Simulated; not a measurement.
# TlCl (Pm-3m): from the cell to its phonons, part 2 of 2

Aim: the phonons of TlCl (Pm-3m) at a cell relaxed beforehand at this level. After the zone centre comes a 4×4×4 q mesh on a 12×12×12 k mesh.

DFT LDA, scalar-relativistic, plane waves, PAW; PAW set soft_1.

So far. Step 2 (Modes at Γ): Before it was imposed, the acoustic sum rule was missed by 3.2e-5 eV/Å² and the charge sum rule by 0.0020 e. Small misses are needed for a sound result but don't prove that mesh and cutoff are converged. The lowest optical mode is real, 64.1 cm⁻¹.

The database entry behind the starting cell differs from later determinations by our own check (0.1 to 0.3 % short, probably kX units), so it need not match the best structure at ambient conditions.

## Step 3: The dispersion

Stability and thermal properties need the whole zone. Linear response on a 4×4×4 q mesh gives force constants as far as a supercell of that size would, and the tensors from the zone-centre run are typed in so that the long-range dipole term is interpolated apart.

Contents of input.yaml:

```yaml
crystal:
  lattice:
    - [3.6939285302, 0.0, 0.0]
    - [0.0, 3.6939285302, 0.0]
    - [0.0, 0.0, 3.6939285302]
  atoms:
    - { symbol: Tl, position: [0.0, 0.0, 0.0] }
    - { symbol: Cl, position: [0.5, 0.5, 0.5] }
kpoints:
  mp_grid: { grid: [12, 12, 12] }
hamiltonian:
  xc: lda
  pseudopotentials: { kind: paw, paw: { folder: soft_1 }, xc_functional: pbe }
scf:
  occupations: { method: fixed }
output:
  eigenvalues: true
phonons:
  method: dfpt
  qmesh: [4, 4, 4]
  temperatures: { t_max: 1000, t_step: 50 }
  qpath:
    path:
      - [[0.0, 0.0, 0.0], [0.0, 0.5, 0.0], [0.5, 0.5, 0.0], [0.0, 0.0, 0.0], [0.5, 0.5, 0.5], [0.0, 0.5, 0.0]]
      - [[0.5, 0.5, 0.5], [0.5, 0.5, 0.0]]
    npoints: 10
  non_analytic_term:
    high_frequency_dielectric_tensor: [[6.3296, 0.0, 0.0], [0.0, 6.3296, 0.0], [0.0, 0.0, 6.3296]]
    born_effective_charges:
      - { species: Tl, tensor: [[2.1722, 0.0, 0.0], [0.0, 2.1722, 0.0], [0.0, 0.0, 2.1722]] }
      - { species: Cl, tensor: [[-2.1722, 0.0, 0.0], [0.0, -2.1722, 0.0], [0.0, 0.0, -2.1722]] }
    source: "zone-centre run at this cell"
```

Started as:

```sh
$ dft run input.yaml --threads 4 --pin off --max-ram 10240MiB --backend cpu --events-out ev --progress --plain --runs-dir out
```

Numbers of over 12 decimals in the logs are rounded to 6 here.

Output:

```text
[...]
Crystal: 2 atoms, lattice volume = 50.404 Å³
Basis set: ecut = 420 eV, 1021 PW (Γ), exchange–correlation on 50×50×50 points (8 copies of the dense FFT grid, shifted against one another)
Bands: 14, of which v1, the nominal top of the filled ones, is band 10 counted from 1 (9 counted from 0)
Symmetry: 48 space group operations
k-points: 84 of 1728
[...]
SCF iter   1: F=—  HF=-12194.737946 eV  |F-HF|=—  |Δ(HF+E_count)|=         —  Δρ=4.48e-2  dr2=1.97e0  ethr=3.10e-3  ⟨swp⟩=4.1  Hψ=5655  notcnv=0  defer=124
[...]
SCF iter   9: F=-12194.063582 eV  HF=-12194.063582 eV  |F-HF|=7.28e-12  |Δ(HF+E_count)|=  2.18e-11  Δρ=2.99e-8  dr2=8.00e-13  ethr=1.00e-12  ⟨swp⟩=8.6  Hψ=7612  notcnv=0
SCF 1 converged in 9 iterations: F = -12194.063582 eV  dr2 = 8.00e-13
[...]
NSCF: frozen V_eff on 84 k-points
[...]
DFPT response loops at q = (0, 0, 0) (fractional): preconditioner auto → none (the input reference at scf.mixing.eps_inf says where Resta's filter doesn't serve); β = 0.50; Broyden in place of MSR1
[...]
SCF converged after 9 iterations
Free energy (F): -12194.063582 eV
[...]
Internal energy: -12194.063582 eV  (E = F + TS)
E sigma→0 (E₀):  -12194.063582 eV
Fermi energy:    6.626472 eV
[...]
--- Band table (eV; the first three rows and the last of 84) ---
  k-point 0: bands = [... 6 lower, 1.6229, 4.5529, 4.5529, 4.5529, 13.9076, 13.9076, 14.7033, 14.7033]
  k-point 1: bands = [... 6 lower, 1.5144, 4.5886, 4.5886, 4.6408, 13.3297, 13.9447, 14.5785, 14.5785]
  k-point 2: bands = [... 6 lower, 1.2383, 4.6882, 4.6882, 4.8848, 12.2031, 14.0519, 14.2436, 14.2436]
  k-point 83: bands = [... 6 lower, 4.0354, 4.0354, 4.0354, 4.4196, 8.4819, 8.4819, 8.4819, 19.8554]
--- Phonons (Γ-DFPT): 2 representative perturbations + reference (Σ response iterations 6) ---
  ASR residual: 1.167e-5 → 0.000e0 eV/Å²; symmetrization residual: 4.420e-8 eV/Å²
  ASR residual per site (eV/Å²): 1.17e-5 1.10e-5
  Γ frequencies (cm⁻¹): 0.00 0.00 0.00 64.13 64.13 64.13
--- Phonons (arbitrary-q DFPT): 10 irreducible q on the 4×4×4 mesh ---
  q = [0.0000, 0.0000, 0.0000] (star 1, of the zone-centre solve; hermiticity 1.94e-7, symmetrization 2.45e-11): -0.00 -0.00 0.00 64.13 64.13 64.13
  q = [0.0000, 0.0000, 0.2500] (star 6, 4 solved perturbations in 1848 linear systems a pass and spin channel, the states on 588 of 1728 k-point pairs; hermiticity 1.64e-6, symmetrization 9.92e-13): 19.06 19.06 52.92 86.94 86.94 173.82
[...]
q = [0.0000, 0.2500, -0.5000] (star 12, 6 solved perturbations on 588 of 1728 k-point pairs; hermiticity 1.63e-6, symmetrization 4.76e-14): 17.43 38.61 59.02 96.25 107.00 144.83
[...]
sum rule: each row above includes the acoustic sum rule's correction from the zone centre's row sums; it moved no ω² by more than (0.29 cm⁻¹)²
  mesh force constants: q→R imaginary residual 1.59e-18; ASR residual 1.167e-5 → 0.000e0 eV/Å²; symmetrization residual 2.442e-15 eV/Å²
  interpolated dispersion: 63 rows × 6 modes
  density of states and harmonic sums: on the 20×20×20 q-mesh, interpolated from the force constants of a 4×4×4 supercell (with the dipole–dipole term of supplied tensors)
  largest difference from the sums on the solved wave vectors: F 1.04e-2 eV, S 1.45e-5 and C_V 4.00e-6 eV/K
  zero-point energy: 0.028975 eV/cell   skipped modes (ω ≤ 0): 3   left out of the sums: 6.25e-5 of the cell's modes: C_V's classical limit lies that fraction below 3 k_B per atom; for a crystal, a wire or a layer, F and S can be off by more, and a phonons.interpolated_qmesh denser along its periods is the remedy for the sampling
```

Wall time 3.6 min (4 threads of Arm Neoverse V2, shared host); peak memory 1.6 GiB.

This step gave:

| Item | Value |
| --- | --- |
| sum-rule residual before enforcement | 1.17e-5 eV/Å² |
| lowest frequency on the path | 0 cm⁻¹ |
| highest frequency on the path or at a solved wavevector | 176.6 cm⁻¹ |
| mean frequency | 77.9 cm⁻¹ |
| Debye temperature (second moment) | 166 K |
| logarithmic mean frequency | 64.2 cm⁻¹ |
| lowest mode on the q mesh (acoustic modes at Γ apart) | 12.95 cm⁻¹ |
| zero-point energy per atom | 14.49 meV |
| heat capacity at 300 K | 24.57 J/(mol atoms K) |
| vibrational entropy at 300 K | 54.52 J/(mol atoms K) |

Frequencies (cm⁻¹) solved at each irreducible wavevector; negative means imaginary. Frequencies by wavevector, by row:

| q in reciprocal lattice units | star | mode 1 | mode 2 | mode 3 | mode 4 | mode 5 | mode 6 |
| --- | --- | --- | --- | --- | --- | --- | --- |
| 0 0 0 | 1 | 0 | 0 | 0 | 64.1 | 64.1 | 64.1 |
| 0 0 0.25 | 6 | 19.1 | 19.1 | 52.9 | 86.9 | 86.9 | 173.8 |
| 0 0 -0.5 | 3 | 20.8 | 20.8 | 74.4 | 104.7 | 104.7 | 176.6 |
| 0 0.25 0.25 | 12 | 18.8 | 32.9 | 59.5 | 86.1 | 91.3 | 154.9 |
| 0 0.25 -0.5 | 12 | 17.4 | 38.6 | 59 | 96.2 | 107 | 144.8 |
| 0 -0.5 -0.5 | 3 | 12.9 | 42.7 | 42.7 | 86.1 | 98.7 | 98.7 |
| 0.25 0.25 0.25 | 8 | 36.6 | 36.6 | 54.8 | 112 | 112 | 130.7 |
| 0.25 0.25 -0.5 | 12 | 37 | 38.4 | 53.8 | 93.8 | 132 | 132.3 |
| 0.25 -0.5 -0.5 | 6 | 36.6 | 47.3 | 47.3 | 126.3 | 127.7 | 127.7 |
| -0.5 -0.5 -0.5 | 1 | 48.2 | 48.2 | 48.2 | 149.1 | 149.1 | 149.1 |

Interpolated from a 4×4×4 q mesh, with the LO-TO term (at Γ the limit along the path; where Γ stands inside the path, tables give the limit on arrival). Phonon branches along the path, in cm⁻¹:

| point | branch 1 | branch 2 | branch 3 | branch 4 | branch 5 | branch 6 |
| --- | --- | --- | --- | --- | --- | --- |
| Γ | 0 | 0 | 0 | 64 | 64 | 168 |
| halfway | 19 | 19 | 53 | 87 | 87 | 174 |
| X | 21 | 21 | 74 | 105 | 105 | 177 |
| halfway | 17 | 39 | 59 | 96 | 107 | 145 |
| M | 13 | 43 | 43 | 86 | 99 | 99 |
| halfway | 19 | 33 | 60 | 86 | 91 | 155 |
| Γ | 0 | 0 | 0 | 64 | 64 | 168 |
| halfway | 37 | 37 | 55 | 112 | 112 | 131 |
| R | 48 | 48 | 48 | 149 | 149 | 149 |
| halfway | 37 | 38 | 54 | 94 | 132 | 132 |
| X | 21 | 21 | 74 | 105 | 105 | 177 |
| jump to R | 48 | 48 | 48 | 149 | 149 | 149 |
| halfway | 37 | 47 | 47 | 126 | 128 | 128 |
| M | 13 | 43 | 43 | 86 | 99 | 99 |

The phonon branches as a text plot (rows in cm⁻¹):

```
    173 | ********                                      **
    166 |*        *           *******                  *
    158 |          *         *       **
    151 |                              *     *****    *   *
    143 |                  **               **  ***  *     *
    136 |                                  *     ***        *
    129 |           *     *             *   *      **        *
    121 |            *                   **       *  *
    114 |                *              ****          **      *
    107 |      ******** *                          *    **    **
     99 |     *   **  *****            *               *       **
     92 |    *      **   *****                      ***         *
     85 |   *         ***    **      **
     77 |  *    **             *    *                    *
     70 | *   **  *             ** *                   **
     63 |*   *     *       ***    *                   *
     55 |   *       *     *   *        ****         **
     48 |            ** **     *     **    *********      ******
     40 |           *********       *    ***      ***      **   *
     33 |  *      **         *  *      **            **      *
     26 | *      *            **     **               ***     *
     18 |  ***********   ********* **                   **     **
     11 |**           ***       ** *
      4 |*                        *
         Γ      X      M          Γ            R        X|R     M
```

The phonon density of states has structure finer than the step of the table below, so its rows give means over 10 cm⁻¹, whole bins alone (the curve runs from 1 to 177 cm⁻¹). Peaks (cm⁻¹: height): 21.0: 0.102, 43.0: 0.0833, 59.0: 0.0643, 93.0: 0.105, 133.0: 0.0439, 169.0: 0.0264.

Tetrahedra on a 20×20×20 mesh, mean over bins of 2 cm-1. Interpolated from a 4×4×4 q mesh. Phonon density of states against wavenumber; means over each step:

| wavenumber (cm⁻¹) | phonon density of states (1/cm⁻¹/cell) |
| --- | --- |
| 10 | 0.00366 |
| 20 | 0.0650 |
| 30 | 0.0572 |
| 40 | 0.0665 |
| 50 | 0.0555 |
| 60 | 0.0445 |
| 70 | 0.0113 |
| 80 | 0.0122 |
| 90 | 0.0559 |
| 100 | 0.0534 |
| 110 | 0.0385 |
| 120 | 0.0261 |
| 130 | 0.0352 |
| 140 | 0.0274 |
| 150 | 0.0160 |
| 160 | 0.0148 |
| 170 | 0.0160 |

The partial phonon density of states has structure finer than the step of the table below, so its rows give means over 10 cm⁻¹, whole bins alone (the curve runs from -10 to 192 cm⁻¹). Peaks (cm⁻¹: height): Cl 92.8: 0.0768, 129.7: 0.0367, 165.2: 0.0205; Tl 20.5: 0.0807, 33.2: 0.0625, 43.3: 0.0720, 57.3: 0.0564.

Phonopy on the run's constants, 15x15x15 mesh, Gaussian sigma 2.0 cm-1. Interpolated from a 4×4×4 q mesh. Partial phonon density of states against wavenumber; means over each step; values in 1/cm⁻¹/cell:

| wavenumber (cm⁻¹) | Cl | Tl |
| --- | --- | --- |
| 0 | 1.6e-5 | 1.1e-4 |
| 10 | 2.7e-4 | 0.00515 |
| 20 | 0.00102 | 0.0612 |
| 30 | 0.00113 | 0.0573 |
| 40 | 0.00169 | 0.0634 |
| 50 | 0.00188 | 0.0550 |
| 60 | 0.00254 | 0.0411 |
| 70 | 0.00411 | 0.00803 |
| 80 | 0.0116 | 9.8e-4 |
| 90 | 0.0516 | 0.00256 |
| 100 | 0.0523 | 0.00200 |
| 110 | 0.0371 | 0.00100 |
| 120 | 0.0258 | 3.7e-4 |
| 130 | 0.0343 | 2.2e-4 |
| 140 | 0.0285 | 9.0e-5 |
| 150 | 0.0156 | 1.2e-4 |
| 160 | 0.0143 | 3.8e-4 |
| 170 | 0.0151 | 8.4e-4 |
| 180 | 0.00124 | 3.2e-5 |

Second derivatives of the energy by pair, one row for each kind of neighbour of each atom listed. Each entry sums the pair over the periodic images of the supercell that the q mesh stands for, and in a polar crystal it holds the long-range dipole part too. Force constants by pair, by row:

| atom | neighbour | distance (Å) | third of the trace (eV/Å²) | along the pair's line (eV/Å²) |
| --- | --- | --- | --- | --- |
| Tl1 | itself | 0 | 1.506 | – |
| Tl1 | Cl | 3.199 | -0.1415 | -0.2623 |
| Tl1 | Tl | 3.694 | -0.0247 | -0.5419 |
| Tl1 | Tl | 5.224 | -0.01 | -0.1724 |
| Tl1 | Cl | 6.126 | 0.0062 | 0.093 |
| Tl1 | Tl | 6.398 | -0.0316 | -0.1304 |
| Tl1 | Tl | 7.388 | -0.0182 | -0.1116 |
| Cl2 | itself | 0 | 1.811 | – |
| Cl2 | Tl | 3.199 | -0.1415 | -0.2623 |
| Cl2 | Cl | 3.694 | -0.0457 | -0.3186 |
| Cl2 | Cl | 5.224 | 0.0115 | -0.1103 |
| Cl2 | Tl | 6.126 | 0.0062 | 0.093 |
| Cl2 | Cl | 6.398 | -0.0949 | -0.3051 |
| Cl2 | Cl | 7.388 | -0.0026 | -0.0941 |

Harmonic thermodynamic functions per atom, from the density of states. Interpolated from a 4×4×4 q mesh. Thermodynamic functions, by row:

| T (K) | F_vib (meV/atom) | S (J/mol-atom/K) | C_V (J/mol-atom/K) |
| --- | --- | --- | --- |
| 0 | 14.49 | 0 | 0 |
| 50 | 11.19 | 14.96 | 16.54 |
| 100 | -0.32 | 28.52 | 21.97 |
| 200 | -39.06 | 44.64 | 24.11 |
| 300 | -90.78 | 54.52 | 24.57 |
| 400 | -151.1 | 61.61 | 24.73 |
| 500 | -217.9 | 67.14 | 24.8 |
| 600 | -289.9 | 71.66 | 24.85 |
| 700 | -366.3 | 75.5 | 24.87 |
| 800 | -446.3 | 78.82 | 24.89 |
| 900 | -529.5 | 81.75 | 24.9 |
| 1000 | -615.6 | 84.38 | 24.91 |

Harmonic mean-square displacement, third of the trace. Interpolated from a 4×4×4 q mesh. Mean square displacements, by row:

| T (K) | Tl1 U_eq (Å²) | Cl2 U_eq (Å²) |
| --- | --- | --- |
| 0 | 0.00245 | 0.0045 |
| 100 | 0.01247 | 0.00832 |
| 300 | 0.03688 | 0.02207 |
| 600 | 0.07366 | 0.04358 |

Symmetry leaves 10 wavevectors to solve. The lowest mode among them, the acoustic zeros apart, lies at q = (0, -0.5, -0.5) and is real, 12.9 cm⁻¹.

## Step 4: Finite displacements in a supercell

Finite displacements in a 2×2×2 supercell give force constants from forces alone. They are exact at the wavevectors that the supercell holds, where they check the linear-response result.

input.yaml: that of step 3 with these lines changed.

```diff
@@ -18,4 +18,4 @@
 phonons:
-  method: dfpt
-  qmesh: [4, 4, 4]
+  method: fd
+  supercell: [2, 2, 2]
   temperatures: { t_max: 1000, t_step: 50 }
```

Output:

```text
[...]
Crystal: 16 atoms, lattice volume = 403.232 Å³
Basis set: ecut = 420 eV, 7881 PW (Γ)
Bands: 96, of which v1, the nominal top of the filled ones, is band 80 counted from 1 (79 counted from 0)
Symmetry: 384 space group operations
k-points: 20 of 216
[...]
SCF iter   1: F=—  HF=-97552.508648 eV  |F-HF|=—  |Δ(HF+E_count)|=         —  Δρ=2.05e-8  dr2=2.57e-12  ethr=1.00e-12  ⟨swp⟩=3.0  Hψ=4925  notcnv=0
[...]
SCF iter   2: F=-97552.508648 eV  HF=-97552.508648 eV  |F-HF|=1.46e-11  |Δ(HF+E_count)|=  1.46e-11  Δρ=1.08e-8  dr2=5.09e-13  ethr=1.00e-12  ⟨swp⟩=3.0  Hψ=4222  notcnv=0
SCF 1 converged in 2 iterations: F = -97552.508648 eV  dr2 = 5.09e-13
[...]
Symmetry: 6 space group operations
k-points: 32 of 216 (time reversal used)
iter 1 solved again at ethr=2.02e-8 eV; its pass at ethr=3.10e-3 eV (dr2=3.22e-5 eV) is discarded
[...]
SCF iter   7: F=-97552.508644 eV  HF=-97552.508644 eV  |F-HF|=0.00e0  |Δ(HF+E_count)|=    0.00e0  Δρ=2.47e-8  dr2=2.86e-12  ethr=1.00e-12  ⟨swp⟩=5.9  Hψ=13624  notcnv=0
SCF 2 converged in 7 iterations: F = -97552.508644 eV  dr2 = 2.86e-12
[...]
SCF iter   7: F=-97552.508643 eV  HF=-97552.508643 eV  |F-HF|=1.46e-11  |Δ(HF+E_count)|=  1.46e-11  Δρ=2.52e-8  dr2=3.72e-12  ethr=1.00e-12  ⟨swp⟩=5.8  Hψ=13017  notcnv=0
SCF 3 converged in 7 iterations: F = -97552.508643 eV  dr2 = 3.72e-12
SCF converged after 2 iterations
Free energy (F): -97552.508648 eV
[...]
Internal energy: -97552.508648 eV  (E = F + TS)
E sigma→0 (E₀):  -97552.508648 eV
Fermi energy:    6.626471 eV
[...]
--- Band table (eV; the first three rows and the last of 20) ---
  k-point 0: bands = [... 76 lower, 5.1538, 6.6265, 6.6265, 6.6265, 8.2026, 8.2026, 8.2026, 8.4819, ... 12 higher]
  k-point 1: bands = [... 76 lower, 5.1524, 6.2848, 6.4732, 6.4732, 8.4821, 8.4821, 8.6794, 8.6794, ... 12 higher]
  k-point 2: bands = [... 76 lower, 5.1485, 5.7358, 6.0302, 6.0302, 9.1176, 9.1176, 9.2013, 9.2013, ... 12 higher]
  k-point 19: bands = [... 76 lower, 5.8245, 5.8245, 5.8245, 5.8245, 11.1992, 11.1992, 11.1992, 11.1992, ... 12 higher]
--- Phonons: 2 displaced members + reference (amplitude 0.0025 Å, Σ member SCF iterations 14) ---
  symmetry images taken by strict's conditions (phonons.symmetry_images: auto; settled by no image being taken that strict refuses)
  ASR residual: 5.595e-4 → 0.000e0 eV/Å²; symmetrization residual: 4.065e-5 eV/Å²
  largest component of a force at the reference: 6.4e-29 eV/Å
  ASR residual per site (eV/Å²): 4.65e-4 5.59e-4
  Γ frequencies (cm⁻¹): 0.00 0.00 0.00 64.11 64.11 64.11
[...]
```

Run time: 49 s. Hardware: 4 threads; peak memory 1.6 GiB; 3.2 min of CPU time.

Numbers from this step:

```
atoms in the supercell                                  : 16
sum-rule residual before enforcement                    : 5.59e-4 eV/Å²
highest optical mode at the zone centre (no LO-TO term) : 64.11 cm⁻¹
lowest optical zone-centre mode                         : 64.11 cm⁻¹
```

Interpolated from a 2×2×2 supercell, rough between the solved points, with the LO-TO term (at Γ the limit along the path; where Γ stands inside the path, tables give the limit on arrival). Phonon branches along the path, in cm⁻¹:

| point | branch 1 | branch 2 | branch 3 | branch 4 | branch 5 | branch 6 |
| --- | --- | --- | --- | --- | --- | --- |
| Γ | 0 | 0 | 0 | 64 | 64 | 168 |
| halfway | 19 | 19 | 53 | 86 | 86 | 172 |
| X | 21 | 21 | 74 | 105 | 105 | 177 |
| halfway | 17 | 39 | 62 | 96 | 103 | 140 |
| M | 13 | 43 | 43 | 86 | 99 | 99 |
| halfway | 18 | 36 | 55 | 91 | 105 | 150 |
| Γ | 0 | 0 | 0 | 64 | 64 | 168 |
| halfway | 35 | 35 | 54 | 106 | 106 | 141 |
| R | 48 | 48 | 48 | 149 | 149 | 149 |
| halfway | 35 | 39 | 55 | 106 | 119 | 132 |
| X | 21 | 21 | 74 | 105 | 105 | 177 |
| jump to R | 48 | 48 | 48 | 149 | 149 | 149 |
| halfway | 36 | 47 | 47 | 122 | 126 | 126 |
| M | 13 | 43 | 43 | 86 | 99 | 99 |

The phonon branches as a text plot (rows in cm⁻¹):

```
    173 |  *******                                      **
    166 |**       *            ******                  *
    158 |                     *      **
    151 |          *         *         *      ***     *   *
    143 |                               *   **  **
    136 |                  **            ****    **  *     **
    129 |           *                             ***       **
    121 |                 *                *        *        *
    114 |            *   *               **        * *
    107 |      *****  *   ****          *           * ****    **
     99 |     *   ********    *        *             ***      * *
     92 |    *      **   ***** *     **                        *
     85 |   *         ***     *                                 *
     77 |       **             **   *                    *
     70 | **  **  *             ** *                   **
     63 |*   *     *              *                  **
     55 |   *       **   *****         ****         *
     48 |             * *     *      **    *********      *****
     40 |           *********  *         ***      ***      **  **
     33 |  *      **         ** *   *  **           ***      *
     26 | *      *             *     **               ***     *
     18 |  ***********    ******** **                   **     **
     11 |**           ****      ** *
      4 |*                        *
         Γ      X      M          Γ            R        X|R     M
```

Tetrahedra on a 18×18×18 mesh, mean over bins of 2 cm-1. Interpolated from a 2×2×2 supercell, rough between the solved points. Table of phonon density of states by wavenumber; read off at these points:

wavenumber (cm⁻¹), phonon density of states (1/cm⁻¹/cell) and a bar:
```
      1.0      0.000 
      5.0      0.000 
     11.0      0.002 #
     15.0      0.018 #####
     21.0      0.102 #############################
     25.0      0.061 ##################
     29.0      0.056 ################
     35.0      0.056 ################
     39.0      0.064 ##################
     43.0      0.089 ##########################
     49.0      0.059 #################
     53.0      0.053 ###############
     55.0      0.065 ###################
     59.0      0.040 ############
     63.0      0.024 #######
     67.0      0.017 #####
     73.0      0.008 ##
     77.0      0.005 ##
     81.0      0.008 ##
     87.0      0.015 ####
     91.0      0.034 ##########
     97.0      0.076 ######################
     99.0      0.080 #######################
    101.0      0.069 ####################
    105.0      0.104 ##############################
    111.0      0.042 ############
    115.0      0.030 #########
    119.0      0.025 #######
    125.0      0.024 #######
    129.0      0.028 ########
    135.0      0.035 ##########
    139.0      0.025 #######
    143.0      0.021 ######
    149.0      0.015 ####
    153.0      0.015 ####
    157.0      0.015 ####
    163.0      0.017 #####
    167.0      0.020 ######
    173.0      0.006 ##
    177.0      0.000
```

At Γ the two methods differ by at most 0.0 cm⁻¹.

## Step 5: Summary of results

```yaml
space_group_within_0p01_a: Pm-3m
volume_per_atom: 25.2 Å³
gap_on_the_k_mesh: 1.58 eV
highest_optical_mode_at_the_zone_centre_no_lo_to_term: 64.1 cm⁻¹
top_of_the_zone_centre_spectrum_with_the_field: 168 cm⁻¹
lowest_optical_zone_centre_mode: 64.1 cm⁻¹
mean_high_frequency_dielectric_constant: 6.33
mean_static_dielectric_constant: 43.4
largest_born_charge_third_of_the_trace: 2.17 e
lowest_mode_on_the_q_mesh_acoustic_modes_at_gamma_apart: 12.9 cm⁻¹
highest_frequency_on_the_path_or_at_a_solved_wavevector: 177 cm⁻¹
zero_point_energy_per_atom: 14.5 meV
heat_capacity_at_300_k: 24.6 J/(mol atoms K)
vibrational_entropy_at_300_k: 54.5 J/(mol atoms K)
debye_temperature_second_moment: 166 K
imaginary_modes_on_the_4x4x4_q_mesh: none
```

In words: The structure is a minimum as far as tested: no mode is imaginary at the 10 irreducible wavevectors of the 4×4×4 mesh, and the softest away from the acoustic zeros lies at 13 cm⁻¹. Without the field, the optical modes at Γ form one degenerate level at 64 cm⁻¹. The highest mode in this list at Γ, 64.1 cm⁻¹, is mostly motion of Cl (85 % of the kinetic energy). With the macroscopic field of the longitudinal modes the top of the zone-centre spectrum lies at 168 cm⁻¹, against 64 cm⁻¹ without it. Lattice motion raises the mean dielectric constant from 6.330 to 43.41. The strongest infrared line is at 64 cm⁻¹. Finite displacements and linear response differ by 0.0 cm⁻¹ in the highest zone-centre mode. With the field response the log warns that the k mesh is coarse for the force constants too, so the frequencies may not be converged. Spin-orbit coupling is left out, which can matter for the heavy elements here. The PAW files were made for PBE and serve the other functionals too. These are harmonic frequencies at zero temperature: anharmonic shifts, linewidths and thermal expansion are left out.

[Logs are printed without paths, hosts, clocks, repeated set-up lines and the standing remarks that a program may print on its own settings, such as how far it seeks lower states.]

[Hosts, paths, dates, database ids (printed as entryN), source tags and the programs' standing remarks are cut or masked in the printed files.]
